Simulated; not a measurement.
## Au (Fm-3m, 1 atom in the cell): heat capacity C_V against temperature, fitted and tested on a withheld row

The database entry behind the starting cell differs from later determinations by our own check (0.1 to 0.3 % short, probably kX units), so it need not match the best structure at ambient conditions.

System: Au (Fm-3m, 1 atom in the cell), 1 Au in the cell. Cell as run: a = 2.940, b = 2.940, c = 2.940 Å, angles 60.0, 60.0, 60.0°, 1 atoms. From the study “Lattice dynamics of Au (Fm-3m, 1 atom in the cell)”.

Method: DFT PBE, scalar-relativistic, plane waves, PAW. Settings shared by all rows: cutoff 420 eV, 20×20×20 k-mesh, 4×4×4 q-mesh, Methfessel-Paxton occupations, smearing width 0.2 eV. Spin-orbit coupling is left out, which can matter for the heavy elements here. These are harmonic frequencies at zero temperature: anharmonic shifts, linewidths and thermal expansion are left out.

Harmonic thermodynamic functions per atom, from the density of states. Interpolated from a 4×4×4 q mesh.

Results; the value marked ? is withheld:

```
temperature (K)  heat capacity C_V (J/mol-atom/K)
              0                              0.00
             50                             16.35
            100                             22.14
            200                             24.18
            300                                 ?
            400                             24.75
            500                             24.82
            600                             24.86
            700                             24.88
            800                             24.89
            900                             24.90
           1000                             24.91
```

Q: Choose a law, fit it, and give the withheld heat capacity C_V (temperature = 300 K).

**Law.** At high temperature the harmonic heat capacity approaches 3R as C_V = 3R (1 − Θ²/20T² + b/T⁴), a parabola in 1/T², with Θ the second-moment Debye temperature. Only rows above 0.85 × 3R are used. In symbols, C_V = c0 + c1 w + c2 w², w = 10⁴/T², with heat capacity C_V in J/mol-atom/K.

**Fit.** Least squares on 9 rows gives c0 = 24.9423, c1 = -3.1254 and c2 = 0.32301.

```
temperature (K)         w  computed     fit  computed − fit
            100         1     22.14  22.140           0.000
            200      0.25     24.18  24.181          -0.001
            400    0.0625     24.75  24.748           0.002
            500      0.04     24.82  24.818           0.002
            600  0.027778     24.86  24.856           0.004
            700  0.020408     24.88  24.879           0.001
            800  0.015625     24.89  24.894          -0.004
            900  0.012346     24.90  24.904          -0.004
           1000      0.01     24.91  24.911          -0.001
```

The intercept, 24.94, stands against 3R = 24.94 J/(mol K). From the linear term, Θ = √(−20 × 10⁴ c1 / c0) = 158 K.

**Prediction.** At temperature = 300 K, w = 0.11111, so the law predicts 24.599 J/mol-atom/K. The computed value is 24.60 J/mol-atom/K, within one unit of its last digit of the prediction. The row lies between fitted rows, so this is an interpolation. The miss is of the size of the rounding of the printed values.

Cost of the run (DFPT phonons, PBE, Au, 1 atom, k-mesh 20×20×20, cutoff 420 eV, q-mesh 4×4×4): 3 min of wall time on 4 threads of Arm Neoverse V1, shared host.

[Logs are printed without paths, hosts, clocks, repeated set-up lines and the standing remarks that a program may print on its own settings, such as how far it seeks lower states.]

[Hosts, paths, dates, database ids (printed as entryN), source tags and the programs' standing remarks are cut or masked in the printed files.]
